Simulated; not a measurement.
# CeAgSb2: parallel and opposed starts, part 3 of 3

Wanted: the moments of CeAgSb2 and the energy of each order that was tried.

Plane-wave spin-polarised DFT; first run at PBE with U = 6 eV on Ce f; each input names its own settings.

So far, largest site moment (μB): step 2 (order 1, typed as ferro ++) 0.998; step 3 (run 2 (antiferro q=(0,0,1/2) +−+−)) 1.00; step 5 (start 4: antiferro +−) 1.00.

In doubt: a part-filled 4f shell, where there is one, can sit in one of many states (steps 6, 7), so energies may not be the lowest and differences between runs may mislead; couplings from runs with rigid moments are approximate, which bears on exchange couplings and what follows from them; derivatives with an open 4f shell can jump between states (in some of the runs), which bears on exchange couplings and what follows from them.

### Step 6. Run 5 (antiferro q=(0,0,1/2) +−−+)

Level of this step: PBE with U = 6 eV on Ce f; plane-wave spin-polarised DFT, collinear, default PAW files, self-consistent single point.

The density is converged from the given moments; the state reached depends on that start.

The shells start from the occupation matrices of the lowest run so far, in the hope that the orders share one orbital state.

This order needs a doubled cell of 16 atoms.

File input.yaml:

```yaml
crystal:
  lattice:
    - [4.3641, 0.0, 0.0]
    - [0.0, 4.3641, 0.0]
    - [0.0, 0.0, 21.444]
  atoms:
    - { symbol: Ce, position: [0.5, 0.0, 0.11894], spin: 1.0 }
    - { symbol: Ce, position: [0.5, 0.0, 0.61894], spin: -1.0 }
    - { symbol: Ce, position: [0.0, 0.5, 0.38106], spin: -1.0 }
    - { symbol: Ce, position: [0.0, 0.5, 0.88106], spin: 1.0 }
    - { symbol: Ag, position: [0.0, 0.0, 0.25] }
    - { symbol: Ag, position: [0.0, 0.0, 0.75] }
    - { symbol: Ag, position: [0.5, 0.5, 0.25] }
    - { symbol: Ag, position: [0.5, 0.5, 0.75] }
    - { symbol: Sb, position: [0.0, 0.0, 0.0] }
    - { symbol: Sb, position: [0.0, 0.0, 0.5] }
    - { symbol: Sb, position: [0.5, 0.5, 0.0] }
    - { symbol: Sb, position: [0.5, 0.5, 0.5] }
    - { symbol: Sb, position: [0.5, 0.0, 0.336815] }
    - { symbol: Sb, position: [0.5, 0.0, 0.836815] }
    - { symbol: Sb, position: [0.0, 0.5, 0.163185] }
    - { symbol: Sb, position: [0.0, 0.5, 0.663185] }
magnetization:
  spin_polarized: true
kpoints:
  mp_grid: { grid: [8, 8, 2] }
hamiltonian:
  xc: pbe
  hubbard:
    occupation_matrices:
      a0_more:
        matrix:
          - [0.0035, 0.0, 0.0, 0.0, -0.0001, 0.0, 0.0]
          - [0.0, 0.3182, -0.3118, 0.0, 0.0, -0.2371, -0.2394]
          - [0.0, -0.3118, 0.3182, 0.0, 0.0, 0.2394, 0.2371]
          - [0.0, 0.0, 0.0, 0.0067, 0.0, 0.0, 0.0]
          - [-0.0001, 0.0, 0.0, 0.0, 0.0057, 0.0, 0.0]
          - [0.0, -0.2371, 0.2394, 0.0, 0.0, 0.1895, 0.1844]
          - [0.0, -0.2394, 0.2371, 0.0, 0.0, 0.1844, 0.1895]
      a0_less:
        matrix:
          - [0.0032, 0.0, 0.0, 0.0, 0.0, 0.0, 0.0]
          - [0.0, 0.0055, 0.0002, 0.0, 0.0, 0.0024, 0.0001]
          - [0.0, 0.0002, 0.0055, 0.0, 0.0, -0.0001, -0.0024]
          - [0.0, 0.0, 0.0, 0.0062, 0.0, 0.0, 0.0]
          - [0.0, 0.0, 0.0, 0.0, 0.005, 0.0, 0.0]
          - [0.0, 0.0024, -0.0001, 0.0, 0.0, 0.0046, 0.0]
          - [0.0, 0.0001, -0.0024, 0.0, 0.0, 0.0, 0.0046]
      a1_more:
        matrix:
          - [0.0035, 0.0, 0.0, 0.0, 0.0001, 0.0, 0.0]
          - [0.0, 0.3182, 0.3118, 0.0, 0.0, -0.2371, 0.2394]
          - [0.0, 0.3118, 0.3182, 0.0, 0.0, -0.2394, 0.2371]
          - [0.0, 0.0, 0.0, 0.0067, 0.0, 0.0, 0.0]
          - [0.0001, 0.0, 0.0, 0.0, 0.0057, 0.0, 0.0]
          - [0.0, -0.2371, -0.2394, 0.0, 0.0, 0.1895, -0.1844]
          - [0.0, 0.2394, 0.2371, 0.0, 0.0, -0.1844, 0.1895]
      a1_less:
        matrix:
          - [0.0032, 0.0, 0.0, 0.0, 0.0, 0.0, 0.0]
          - [0.0, 0.0055, -0.0002, 0.0, 0.0, 0.0024, -0.0001]
          - [0.0, -0.0002, 0.0055, 0.0, 0.0, 0.0001, -0.0024]
          - [0.0, 0.0, 0.0, 0.0062, 0.0, 0.0, 0.0]
          - [0.0, 0.0, 0.0, 0.0, 0.005, 0.0, 0.0]
          - [0.0, 0.0024, 0.0001, 0.0, 0.0, 0.0046, 0.0]
          - [0.0, -0.0001, -0.0024, 0.0, 0.0, 0.0, 0.0046]
    sites:
      - { site: 0, l: f, u_eff: 6.0, starting_ns: [{ spin: up, occupation_matrix: a0_more }, { spin: down, occupation_matrix: a0_less }] }
      - { site: 1, l: f, u_eff: 6.0, starting_ns: [{ spin: up, occupation_matrix: a0_less }, { spin: down, occupation_matrix: a0_more }] }
      - { site: 2, l: f, u_eff: 6.0, starting_ns: [{ spin: up, occupation_matrix: a1_less }, { spin: down, occupation_matrix: a1_more }] }
      - { site: 3, l: f, u_eff: 6.0, starting_ns: [{ spin: up, occupation_matrix: a1_more }, { spin: down, occupation_matrix: a1_less }] }
scf:
  occupations: { method: fermi_dirac, width: 0.1 }
  lower_state_search: "off"
checkpoint:
  write: ground.run
  compress: false
  write_wavefunctions: false
  write_every: 100000
```

On the command line:

```
$ dft run input.yaml --threads 4 --pin off --max-ram 8192MiB --backend cpu --events-out ev --progress --plain --runs-dir out
```

Numbers of over 12 decimals in the logs are rounded to 6 here.

The log of the run:

```text
[...]
Crystal: 16 atoms, lattice volume = 408.409 Å³
Basis set: ecut = 420 eV, 8063 PW (Γ)
Bands: 149, of which v1, the nominal top of the filled ones, is band 122 counted from 1 (121 counted from 0)
Symmetry: 8 space group operations
k-points: 30 of 128
[...]
Starting moments: Σ|m| = 4 μB on 4 of 16 sites
[...]
k-point 1 ↑: bands = [... 118 lower, 13.1644, 13.3309, 13.4932, 13.4932, 13.5028, 13.5028, 15.1468, 15.1718, ... 32 higher]
  k-point 2 ↑: bands = [... 118 lower, 12.5746, 12.9585, 13.1069, 13.1781, 13.7334, 14.0495, 14.6693, 14.7590, ... 32 higher]
  k-point 29 ↓: bands = [... 118 lower, 11.2409, 11.2409, 11.2741, 11.2741, 15.1643, 15.1643, 15.2372, 15.2372, ... 32 higher]
Occupation matrices written to <dir>
[key lines of the parts left out:]
SCF converged after 17 iterations (15 of them on 149 bands)
Magnetization: 0.0000 μB (122.0000 up, 122.0000 down)
Free energy (F): -108548.551693 eV
Fermi energy:    13.052553 eV
```

It took 2.9 min on 4 threads of Arm Neoverse V2, shared host; peak memory 3.4 GiB.

The run ends antiferromagnetic, with moments up to 0.999 μB.

### Step 7. Run 6 (ferro ++)

An open shell under U can end in several orbital states, so this order is run again from the occupation matrices of the lowest run so far.

Edit input.yaml of step 6 so:

```diff
@@ -4,20 +4,12 @@
     - [0.0, 4.3641, 0.0]
-    - [0.0, 0.0, 21.444]
+    - [0.0, 0.0, 10.722]
   atoms:
-    - { symbol: Ce, position: [0.5, 0.0, 0.11894], spin: 1.0 }
-    - { symbol: Ce, position: [0.5, 0.0, 0.61894], spin: -1.0 }
-    - { symbol: Ce, position: [0.0, 0.5, 0.38106], spin: -1.0 }
-    - { symbol: Ce, position: [0.0, 0.5, 0.88106], spin: 1.0 }
-    - { symbol: Ag, position: [0.0, 0.0, 0.25] }
-    - { symbol: Ag, position: [0.0, 0.0, 0.75] }
-    - { symbol: Ag, position: [0.5, 0.5, 0.25] }
-    - { symbol: Ag, position: [0.5, 0.5, 0.75] }
+    - { symbol: Ce, position: [0.5, 0.0, 0.23788], spin: 1.0 }
+    - { symbol: Ce, position: [0.0, 0.5, 0.76212], spin: 1.0 }
+    - { symbol: Ag, position: [0.0, 0.0, 0.5] }
+    - { symbol: Ag, position: [0.5, 0.5, 0.5] }
     - { symbol: Sb, position: [0.0, 0.0, 0.0] }
-    - { symbol: Sb, position: [0.0, 0.0, 0.5] }
     - { symbol: Sb, position: [0.5, 0.5, 0.0] }
-    - { symbol: Sb, position: [0.5, 0.5, 0.5] }
-    - { symbol: Sb, position: [0.5, 0.0, 0.336815] }
-    - { symbol: Sb, position: [0.5, 0.0, 0.836815] }
-    - { symbol: Sb, position: [0.0, 0.5, 0.163185] }
-    - { symbol: Sb, position: [0.0, 0.5, 0.663185] }
+    - { symbol: Sb, position: [0.5, 0.0, 0.67363] }
+    - { symbol: Sb, position: [0.0, 0.5, 0.32637] }
 magnetization:
@@ -25,3 +17,3 @@
 kpoints:
-  mp_grid: { grid: [8, 8, 2] }
+  mp_grid: { grid: [8, 8, 4] }
 hamiltonian:
@@ -68,5 +60,3 @@
       - { site: 0, l: f, u_eff: 6.0, starting_ns: [{ spin: up, occupation_matrix: a0_more }, { spin: down, occupation_matrix: a0_less }] }
-      - { site: 1, l: f, u_eff: 6.0, starting_ns: [{ spin: up, occupation_matrix: a0_less }, { spin: down, occupation_matrix: a0_more }] }
-      - { site: 2, l: f, u_eff: 6.0, starting_ns: [{ spin: up, occupation_matrix: a1_less }, { spin: down, occupation_matrix: a1_more }] }
-      - { site: 3, l: f, u_eff: 6.0, starting_ns: [{ spin: up, occupation_matrix: a1_more }, { spin: down, occupation_matrix: a1_less }] }
+      - { site: 1, l: f, u_eff: 6.0, starting_ns: [{ spin: up, occupation_matrix: a1_more }, { spin: down, occupation_matrix: a1_less }] }
 scf:
```

The log of the run:

```text
[...]
Crystal: 8 atoms, lattice volume = 204.204 Å³
Basis set: ecut = 420 eV, 4035 PW (Γ)
Bands: 75, of which v1, the nominal top of the filled ones, is band 61 counted from 1 (60 counted from 0)
Symmetry: 8 space group operations
k-points: 45 of 256 (time reversal used)
[...]
Starting moments: Σ|m| = 2 μB on 2 of 8 sites
[...]
k-point 1 ↑: bands = [... 57 lower, 11.7785, 11.7785, 11.9348, 13.1657, 13.4893, 13.4893, 15.1284, 15.1835, ... 15 higher]
  k-point 2 ↑: bands = [... 57 lower, 11.7303, 11.7303, 11.8468, 13.0664, 13.5337, 13.5337, 15.0551, 15.1287, ... 15 higher]
  k-point 44 ↓: bands = [... 57 lower, 11.0571, 11.2622, 11.2622, 14.8571, 14.8571, 16.1111, 16.1111, 16.2079, ... 15 higher]
Occupation matrices written to <dir>
[key lines of the parts left out:]
SCF converged after 16 iterations (14 of them on 75 bands)
Magnetization: 2.0232 μB (62.0116 up, 59.9884 down)
Free energy (F): -54274.275807 eV
Fermi energy:    13.052675 eV
```

It took 92 s on 4 threads; peak memory 1.5 GiB; 6 min of CPU time.

The run ends ferromagnetic, with moments up to 0.998 μB.

It ends on the same state as the earlier run of this order.

### Step 8. Energies of the orders

Lowest of the starts tried; no proof of the ground state. Ranking, by row:

| typed order | final state | order kept | energy over the lowest (meV an atom) | energy (meV a magnetic atom) | largest moment (μB) | net moment (μB a cell) | atoms |
| --- | --- | --- | --- | --- | --- | --- | --- |
| antiferro q=(0,0,1/2) +-+- | antiferromagnetic | yes | 0 | 0 | 1.002 | 0 | 16 |
| antiferro +- | antiferromagnetic | yes | 0.017 | 0.069 | 1.002 | 0 | 8 |
| antiferro q=(0,0,1/2) +--+ | antiferromagnetic | yes | 0.075 | 0.3 | 0.999 | 0 | 16 |
| ferro ++ | ferromagnetic | yes | 0.08 | 0.319 | 0.998 | 2.023 | 8 |

### Step 9. Do the couplings give these energies?

Couplings from a run on the lowest state (rigid moments), for some of the shells:

| pair | distance (Å) | mean J (meV) | range within the shell (meV) |
| --- | --- | --- | --- |
| Ce–Ce | 4.36 | -0.0221 | 0 |
| Ce–Ce | 5.96 | -0.0250 | 0 |
| Ce–Ce | 6.17 | -0.0153 | 0 |
| Ce–Ce | 6.41 | 0.00331 | 0 |
| Ce–Ce | 8.58 | -0.00519 | 0 |
| Ce–Ce | 8.73 | -9.6e-4 | 0 |
| Ce–Ce | 8.90 | -0.00272 | 0 |
| Ce–Ce | 9.76 | 0.00106 | 0 |

With E = −Σ J e·e over ordered pairs, summed pair by pair out to 10.83 Å, the orders cost (meV a magnetic atom):

| typed order | self-consistent | from the couplings |
| --- | --- | --- |
| antiferro q=(0,0,1/2) +-+- | 0.0 | 0.0 |
| antiferro +- | 0.1 | 0.0 |
| antiferro q=(0,0,1/2) +--+ | 0.3 | 0.3 |
| ferro ++ | 0.3 | 0.3 |

### Step 10. Results

```json
{"lowest state found": "antiferromagnetic (typed antiferro q=(0,0,1/2) +−+−)", "largest site moment in that state": "1.00 μB", "net moment a cell in that state": "0 μB", "next state": "antiferromagnetic, 0.0693 meV a magnetic atom higher"}
```

Of the runs that finished, the antiferromagnetic state from the start «antiferro q=(0,0,1/2) +−+−» lies lowest, with moments up to 1.00 μB, 0.069 meV a magnetic atom below the next, another antiferromagnetic state. The two lowest states lie so close that the mesh, the functional or spin–orbit coupling could swap them. The moments on Ce change by no more than 1 % between the orders, so they keep their size. A coupling run on the lowest state with moments reads a negative rotation (-0.26 meV a cell at q = (0.00, -0.50, 0.00) of its cell, a point of a coarse mesh), so another order, collinear or not, may lie lower; for orders in the ranking the self-consistent energies outweigh this reading. The couplings rank the orders otherwise than the self-consistent runs; why was not tested. Not in the ranking, since the run did not finish: «antiferro q=(0,1/2,0) +−+−».

What this leaves open: Only free energies at a smearing of 0.1 eV are compared; with states at the Fermi level the differences shift at zero width. Only the starts of this study were tried; further patterns, canted and longer-period orders are not in the ranking. The cell is a database entry; whether it is the phase that this substance takes at low temperature was not checked, so the results belong to this structure alone. The program's own search for lower states was off in the run that this rests on. Compounds of Ce, Sm and Yb can be of mixed valence; a U then imposes a local moment that the real crystal need not have. Open f shells have many stationary orbital fillings and no spin–orbit coupling acts here, so the state need not be the lowest and spin-only moments miss the orbital part.

[Logs and program files are shortened in this print: banners, set-up blocks, solver, clock and traceback lines can be left out without a mark of their own.]

[Logs are printed without paths, hosts, clocks, repeated set-up lines and the standing remarks that a program may print on its own settings, such as how far it seeks lower states.]

[Hosts, paths, dates, database ids (printed as entryN), source tags and the programs' standing remarks are cut or masked in the printed files.]

[Where a cell is said to come from a database of computed structures, the database is the Materials Project.]
